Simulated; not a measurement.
# Angle-resolved view of bilayer T-HfS2, part 3 of 3

Wanted: the bands by layer, the work function or ionisation potential, and valence spectra of bilayer T-HfS2.

DFT, PBEsol, plane-wave PAW, default files, scalar-relativistic (the session's first sound run).

So far, gap on the k-mesh (eV): step 2 (relaxation) 1.20.

## 3. Bands by layer (continued)

The intensity has structure finer than the step of the table below, so its rows give means over 0.5 eV, whole bins alone (the curve runs from -14.8 to 1.47 eV). Peaks (eV: height): S K-beta -2.43: 99.9; S K-beta, E along x -2.53: 105; S K-beta, E along y -2.53: 105; S K-beta, E along z -2.13: 106; S L2,3 -11.93: 68.6, -11.33: 97.7.

Shapes are the site's partial DOS without matrix elements, which overweights lines from ligand s bands. Table of intensity by emission energy less the core level's binding energy, zero at the valence-band maximum; means over each step; values in % of the unpolarised maximum:

| emission energy less the core level's binding energy (eV) | S K-beta | S K-beta, E along x | S K-beta, E along y | S K-beta, E along z | S L2,3 | Hf L-beta5 |
| --- | --- | --- | --- | --- | --- | --- |
| -14.5 | 0.288 | 0.278 | 0.278 | 0.307 | 0.119 | 13.7 |
| -14.0 | 0.335 | 0.316 | 0.316 | 0.372 | 0.190 | 16.1 |
| -13.5 | 0.425 | 0.378 | 0.378 | 0.519 | 0.451 | 19.1 |
| -13.0 | 0.676 | 0.527 | 0.527 | 0.975 | 5.77 | 22.4 |
| -12.5 | 1.17 | 0.872 | 0.872 | 1.76 | 18.9 | 25.7 |
| -12.0 | 1.74 | 1.41 | 1.41 | 2.41 | 54.9 | 28.4 |
| -11.5 | 1.69 | 1.45 | 1.45 | 2.16 | 71.3 | 29.7 |
| -11.0 | 1.15 | 0.975 | 0.975 | 1.50 | 39.9 | 29.5 |
| -10.5 | 0.776 | 0.730 | 0.730 | 0.868 | 1.26 | 28.4 |
| -10.0 | 0.743 | 0.735 | 0.735 | 0.760 | 0.389 | 26.9 |
| -9.5 | 0.808 | 0.814 | 0.814 | 0.796 | 0.207 | 25.9 |
| -9.0 | 0.921 | 0.937 | 0.937 | 0.888 | 0.131 | 25.6 |
| -8.5 | 1.08 | 1.11 | 1.11 | 1.03 | 0.0914 | 26.2 |
| -8.0 | 1.30 | 1.34 | 1.34 | 1.22 | 0.0682 | 27.8 |
| -7.5 | 1.61 | 1.67 | 1.67 | 1.49 | 0.0538 | 30.5 |
| -7.0 | 2.07 | 2.16 | 2.16 | 1.89 | 0.0446 | 34.5 |
| -6.5 | 2.80 | 2.95 | 2.95 | 2.50 | 0.0391 | 39.9 |
| -6.0 | 4.11 | 4.38 | 4.38 | 3.56 | 0.0373 | 47.0 |
| -5.5 | 7.19 | 7.87 | 7.87 | 5.81 | 0.0431 | 55.7 |
| -5.0 | 17.1 | 19.4 | 19.4 | 12.5 | 0.241 | 65.8 |
| -4.5 | 35.8 | 38.8 | 38.8 | 29.9 | 1.34 | 76.6 |
| -4.0 | 54.2 | 55.4 | 55.4 | 51.7 | 2.23 | 86.7 |
| -3.5 | 73.0 | 77.3 | 77.3 | 64.3 | 3.10 | 94.8 |
| -3.0 | 80.2 | 89.4 | 89.4 | 61.6 | 1.43 | 99.2 |
| -2.5 | 96.6 | 102 | 102 | 86.7 | 1.93 | 99.0 |
| -2.0 | 90.4 | 85.7 | 85.7 | 99.9 | 2.98 | 94.0 |
| -1.5 | 84.6 | 83.7 | 83.7 | 86.4 | 1.69 | 85.1 |
| -1.0 | 78.0 | 72.5 | 72.5 | 89.0 | 1.00 | 74.3 |
| -0.5 | 54.6 | 45.3 | 45.3 | 73.1 | 0.423 | 63.1 |
| 0.0 | 27.2 | 21.2 | 21.2 | 39.4 | 0.0948 | 52.6 |
| 0.5 | 10.6 | 8.74 | 8.74 | 14.3 | 0.0178 | 43.5 |
| 1.0 | 5.46 | 4.80 | 4.80 | 6.80 | 0.0123 | 36.0 |

Window up to 5.0 eV. Shell moments, by row:

```
element  shell  occupied states an atom  centre of occupied part (eV)  rms width of occupied part (eV)  centre up to the window's top (eV)  rms width up to the window's top (eV)
      S     3s                    1.717                        -10.98                            2.444                              -10.71                                  3.117
      S     3p                    4.513                        -2.372                            1.429                              -1.788                                  2.175
     Hf     6s                   0.5938                        -8.044                            4.312                               -5.63                                  6.037
     Hf    6p*                   0.2414                        -3.776                            3.505                             0.06653                                   4.34
     Hf     5d                    2.706                        -4.227                            3.397                               0.451                                  4.156
     Hf     4f                       14                        -11.79                           0.3205                              -11.78                                 0.3563
```

The spectra weight each projected shell by its atomic cross section (Dirac–Hartree–Slater) and angular factor, for unpolarised light with the analyser at 90° from the beam. Broadening, on top of any smearing of the DOS itself: a Gaussian of 0.6 eV and a Lorentzian of 0.2 eV plus 0 times the binding energy (full widths), Fermi edge at 300 K. Each atom is damped by exp[−depth/(λ cos θ)], θ = 30° from the normal, λ from the universal curve. Curves are cut 10 eV under the photon energy, above any shell that the free atom's threshold puts out of reach, or at the lower edge of the window: 10.3 eV at 21.2 eV, 14.9 eV at 100 eV, 14.9 eV at 1486.7 eV and 14.9 eV at 5414.7 eV. A star in tables and legends marks shells that hold the states left over by the projection (0.5 % of the filled ones), a stand-in for orbitals that the files don't project on. Dipole terms alone, which is rough above 3 keV; no background, satellites or final-state effects.

Share of each shell in the spectrum's area (%), by photon energy:

```csv
shell,21.2 eV,100 eV,1486.7 eV,5414.7 eV
S 3s,0.0,7.4,3.6,15.2
S 3p,56.0,19.3,2.1,2.5
Hf 5d,43.8,2.1,2.6,9.9
Hf 4f,0.0,71.1,91.6,71.0
```

Cross sections used, in Mb an electron:

```csv
shell,21.2 eV,100 eV,1486.7 eV,5414.7 eV
S 3s,-,0.12,9.8e-4,4.3e-5
S 3p,1.1,0.13,2.5e-4,3.5e-6
Hf 5d,4.4,0.045,1.0e-3,4.1e-5
Hf 4f,-,0.39,0.0073,6.2e-5
```

Regions along c: top from 14.0 to 20.2 Å, middle from 9.9 to 14.0 Å.

States with weight above 0.08 nearest the zero at K of the zone, within the window kept, -5.0 to 5.3 eV (levels that the program groups as degenerate share a row):

```csv
E (eV),"weight, total","weight, top","weight, middle"
-3.71,2.00,0.36,1.28
-3.48,2.00,0.87,0.25
-2.03,1.00,0.31,0.39
-1.99,2.00,0.71,0.57
-1.73,2.00,0.62,0.75
-1.61,1.00,0.25,0.50
2.56,1.00,0.39,0.21
2.71,1.00,0.40,0.20
3.49,2.00,0.80,0.40
3.69,2.00,0.80,0.40
```

States with weight above 0.08 nearest the zero at Γ of the zone, within the window kept, -5.0 to 5.3 eV (levels that the program groups as degenerate share a row):

```
E (eV)  weight, total  weight, top  weight, middle
 -2.80           2.00         0.68            0.65
 -2.77           2.00         0.70            0.61
 -1.32           1.00         0.34            0.33
 -0.20           1.00         0.31            0.39
 -0.11           2.00         0.55            0.91
  0.00           2.00         0.54            0.91
  1.94           2.00         0.80            0.40
  1.97           2.00         0.80            0.39
  2.77           1.00         0.33            0.35
  2.87           1.00         0.29            0.42
```

States with weight above 0.08 nearest the zero at M of the zone, within the window kept, -5.0 to 5.3 eV (levels that the program groups as degenerate share a row):

| E (eV) | weight, total | weight, top | weight, middle |
| --- | --- | --- | --- |
| -2.59 | 1.00 | 0.27 | 0.46 |
| -2.45 | 1.00 | 0.32 | 0.35 |
| -2.36 | 1.00 | 0.41 | 0.17 |
| -2.25 | 1.00 | 0.20 | 0.60 |
| -1.61 | 1.00 | 0.36 | 0.27 |
| -1.25 | 1.00 | 0.31 | 0.37 |
| -1.04 | 1.00 | 0.28 | 0.45 |
| -0.92 | 1.00 | 0.30 | 0.40 |
| 1.21 | 1.00 | 0.36 | 0.27 |
| 1.25 | 1.00 | 0.31 | 0.38 |

The largest force component on a free atom is 0.076 eV/Å. The relaxation held a dispersion term that this run leaves out, so the two needn't agree; the term doesn't enter the levels.

## 4. With spin–orbit coupling

This step: DFT, PBEsol, plane-wave PAW, default files, with spin-orbit coupling.

Spin–orbit coupling splits and shifts levels of heavy atoms, so the bands are solved again with spinors.

Input file input.yaml:

```yaml
crystal:
  lattice:
    - [3.6396641799, 0.0, 0.0]
    - [-1.81983209, 3.1520416411, 0.0]
    - [0.0, 0.0, 23.9143686843]
  atoms:
    - { symbol: S, position: [0.3333333333, 0.6666666667, 0.6762654577] }
    - { symbol: Hf, position: [0.0, 0.0, 0.6169015586] }
    - { symbol: S, position: [0.6666666667, 0.3333333333, 0.5575575791] }
    - { symbol: S, position: [0.3333333333, 0.6666666667, 0.4424424209] }
    - { symbol: Hf, position: [0.0, 0.0, 0.3830984414] }
    - { symbol: S, position: [0.6666666667, 0.3333333333, 0.3237345423] }
kpoints:
  mp_grid: { grid: [12, 12, 1] }
  band_path:
    path:
      - [0.3333333333333, 0.3333333333333, 0.0]
      - [0.0, 0.0, 0.0]
      - [0.5, 0.0, 0.0]
      - [0.3333333333333, 0.3333333333333, 0.0]
    npoints: 20
scf:
  occupations: { method: fermi_dirac, width: 0.02 }
  n_extra_bands: 18
hamiltonian:
  xc: pbesol
  pseudopotentials: { kind: paw_fr }
output:
  forces: true
  write_potential: true
  volumetric_format: []
  fatbands: true
magnetization:
  noncollinear: true
  spin_orbit: true
```

Started as:

```
> dft run input.yaml --threads 4 --pin off --max-ram 10240MiB --backend cpu --events-out ev --progress --plain --runs-dir out
```

Numbers of over 12 decimals in the logs are rounded to 6 here.

The program printed:

```text
[...]
non-collinear run that drives no moment, with spin-orbit: no starting moment large enough to seed its density (crystal.atoms[].spin), no starting occupations that ask for one, no magnetisation constraint and no magnetic field, so the semilocal B_xc is pinned to zero
Crystal: 6 atoms, lattice volume = 274.355 Å³
Basis set: ecut = 420 eV, 5275 PW (Γ), exchange–correlation on 50×50×320 points (8 copies of the dense FFT grid, shifted against one another)
Bands: 94, of which v1, the nominal top of the filled ones, is band 76 counted from 1 (75 counted from 0)
Symmetry: 12 space group operations + 12 with time reversal
[...]
k-points: 19 of 144
Projection manifold: j_resolved (fully-relativistic pseudo-atomic orbitals)
[...]
SCF iter   1: F=—  HF=-34783.143035 eV  |F-HF|=—  |Δ(HF+E_count)|=         —  Δρ=3.53e-2  dr2=5.21e0  dr2_m=0.00e0 (ungated)  ethr=3.10e-3  |M|=0.00e0 ∫|m|=0.00e0 μB  |m|>n=0.0e0 m-floor=0.0e0 τ_xc=0.0e0  β_m=0.30  ⟨swp⟩=7.2  Hψ=4589  notcnv=0  defer=46
[...]
spin=Noncollinear: Resta preconditioning applied to the charge; magnetization (m_x, m_y, m_z) channels mix plain (no charge-response kernel on spin).
SCF iter   2: F=—  HF=-34781.983521 eV  |F-HF|=—  |Δ(HF+E_count)|=    1.16e0  Δρ=2.14e-2  dr2=1.65e0  dr2_m=0.00e0 (ungated)  ethr=3.10e-3  |M|=0.00e0 ∫|m|=0.00e0 μB  |m|>n=0.0e0 m-floor=0.0e0 τ_xc=0.0e0  β_m=0.48  ⟨swp⟩=2.4  Hψ=1346  notcnv=0  defer=226
[...]
SCF iter  10: F=-34781.522132 eV  HF=-34781.522132 eV  |F-HF|=4.45e-9  |Δ(HF+E_count)|=   1.86e-8  Δρ=4.75e-6  dr2=8.80e-8  dr2_m=0.00e0 (ungated)  ethr=1.32e-10  |M|=0.00e0 ∫|m|=0.00e0 μB  |m|>n=0.0e0 m-floor=0.0e0 τ_xc=0.0e0  ⟨swp⟩=17.9  Hψ=8882  notcnv=0
SCF 1 converged in 10 iterations: F = -34781.522132 eV  dr2 = 8.80e-8
[...]
SCF converged after 10 iterations
Magnetization: |M| = 0.0000 μB,  M = (+0.0000, +0.0000, +0.0000) μB
Absolute magnetization: 0.0000 μB (∫|m|)
  site 0: m = (+0.0000, +0.0000, +0.0000) μB, |m| = 0.0000 μB  (R = 1.05 Å)
  site 1: m = (+0.0000, +0.0000, +0.0000) μB, |m| = 0.0000 μB  (R = 1.05 Å)
  site 2: m = (+0.0000, +0.0000, +0.0000) μB, |m| = 0.0000 μB  (R = 1.05 Å)
  site 3: m = (+0.0000, +0.0000, +0.0000) μB, |m| = 0.0000 μB  (R = 1.05 Å)
  site 4: m = (+0.0000, +0.0000, +0.0000) μB, |m| = 0.0000 μB  (R = 1.05 Å)
  site 5: m = (+0.0000, +0.0000, +0.0000) μB, |m| = 0.0000 μB  (R = 1.05 Å)
Free energy (F): -34781.522132 eV
[...]
Internal energy: -34781.522132 eV  (E = F + TS)
E sigma→0 (E₀):  -34781.522132 eV
Fermi energy:    1.694268 eV
[...]
--- Forces (eV/Å), atoms counted from 1 ---
  atom   1  S      0.00000000     0.00000000     0.06252610
  atom   2  Hf     0.00000000     0.00000000     0.06222219
  atom   3  S      0.00000000     0.00000000     0.00883543
  atom   4  S     -0.00000000    -0.00000000    -0.00883543
  atom   5  Hf    -0.00000000    -0.00000000    -0.06222219
  atom   6  S     -0.00000000     0.00000000    -0.06252610
  max |Σ_I F_I| component: 9.25e-18 eV/Å
--- Band table (eV; the first three rows and the last of 19) ---
  k-point 0: bands = [... 72 lower, 1.0216, 1.0216, 1.1389, 1.1389, 2.9862, 2.9862, 3.0137, 3.0137, ... 14 higher]
  k-point 1: bands = [... 72 lower, 0.8623, 0.8623, 0.9872, 0.9872, 3.0305, 3.0305, 3.0818, 3.0818, ... 14 higher]
  k-point 2: bands = [... 72 lower, 0.4942, 0.4942, 0.9772, 0.9772, 2.8970, 2.8970, 2.9522, 2.9522, ... 14 higher]
  k-point 18: bands = [... 72 lower, -0.6591, -0.6591, -0.5209, -0.5209, 3.6236, 3.6236, 3.7707, 3.7707, ... 14 higher]
```

Wall time 2.1 min (4 threads of Intel Xeon 6975P-C (Granite Rapids), shared host); peak memory 2.5 GiB; 8.4 min of CPU time.

Numbers from this step:

```yaml
free_energy: -34781.5221 eV
fermi_energy: 1.694 eV
gap_on_the_k_mesh: 1.139 eV
gap_on_the_path: 1.139 eV
least_direct_gap_on_the_path: 1.847 eV
valence_top_on_path: 0 eV
ionisation_potential_upper_face: 6.298 eV
upper_vacuum_level_less_the_lowest_empty_level_kohn_sham_affinity: 5.159 eV
ionisation_potential_lower_face: 6.298 eV
```

The electronic bands at the labelled points (eV, zero at the valence-band maximum; v1 is the highest filled band, c1 the lowest empty one):

| point | v4 | v3 | v2 | v1 | c1 | c2 | c3 | c4 |
| --- | --- | --- | --- | --- | --- | --- | --- | --- |
| K | -1.80 | -1.80 | -1.66 | -1.66 | 2.48 | 2.48 | 2.63 | 2.63 |
| halfway | -0.67 | -0.67 | -0.56 | -0.56 | 2.19 | 2.19 | 2.31 | 2.31 |
| Γ | -0.12 | -0.12 | 0.00 | 0.00 | 1.85 | 1.85 | 1.88 | 1.88 |
| halfway | -0.75 | -0.75 | -0.36 | -0.36 | 1.52 | 1.52 | 1.56 | 1.56 |
| M | -1.19 | -1.19 | -0.92 | -0.92 | 1.14 | 1.14 | 1.18 | 1.18 |
| halfway | -1.55 | -1.55 | -1.24 | -1.24 | 1.91 | 1.91 | 2.04 | 2.04 |
| K | -1.80 | -1.80 | -1.66 | -1.66 | 2.48 | 2.48 | 2.63 | 2.63 |

The two runs compared:

```
                                                                quantity  this run  base run  difference
                                   ionisation potential, upper face (eV)    6.2975    6.3695     -0.0720
upper vacuum level less the lowest empty level (Kohn–Sham affinity) (eV)    5.1585    5.1627    -0.00420
                                                  gap on the k-mesh (eV)    1.1390    1.2068     -0.0678
```

The two runs differ clearly in the gap on the k-mesh: 1.14 eV against 1.21 eV.

## 5. Summary of results

```yaml
ionisation_potential: 6.37 eV
electron_affinity_kohn_sham: 5.16 eV
```

What this shows: The valence top of bilayer T-HfS2 lies 6.37 eV below the vacuum and the lowest empty level 5.16 eV without spin–orbit coupling (6.30 and 5.16 eV with it). The gap on the path is indirect, from Γ to M; with spin–orbit coupling it is indirect, from Γ to M, 1.14 eV. At 21.2 eV the valence spectrum has its highest listed peak within 9.85 eV at 2.5 eV (Hf 5d). At 1486.7 eV the valence spectrum has its highest listed peak within 13 eV at 11.8 eV (Hf 4f). The shell named is the one with most of the intensity, cross sections included, not always the one with most states there. In the main run, from 1486.7 eV towards hard X-rays the S 3s share grows by 12 points, as its cross section falls more slowly with photon energy than those of the shells it gains on. With spin-orbit coupling on, the ionisation potential moves from 6.37 to 6.30 eV. The structure comes from a computed Materials Project entry, not from a measurement. The in-plane lattice is the parent's, not this functional's own, and band edges are sensitive to such strain. Semilocal functionals put filled localised shells such as Hf 4f too near the top of the filled states. The affinity uses the Kohn–Sham gap, which is too small, so the true affinity is lower and the true ionisation potential usually higher.

[Logs are printed without paths, hosts, clocks, repeated set-up lines and the standing remarks that a program may print on its own settings, such as how far it seeks lower states.]

[Hosts, paths, dates, database ids (printed as entryN), source tags and the programs' standing remarks are cut or masked in the printed files.]

[Maps of the electrostatic potential energy from the program leave out the sawtooth potential of an applied field or a dipole correction, so their vacuum need not be flat; work functions include it.]
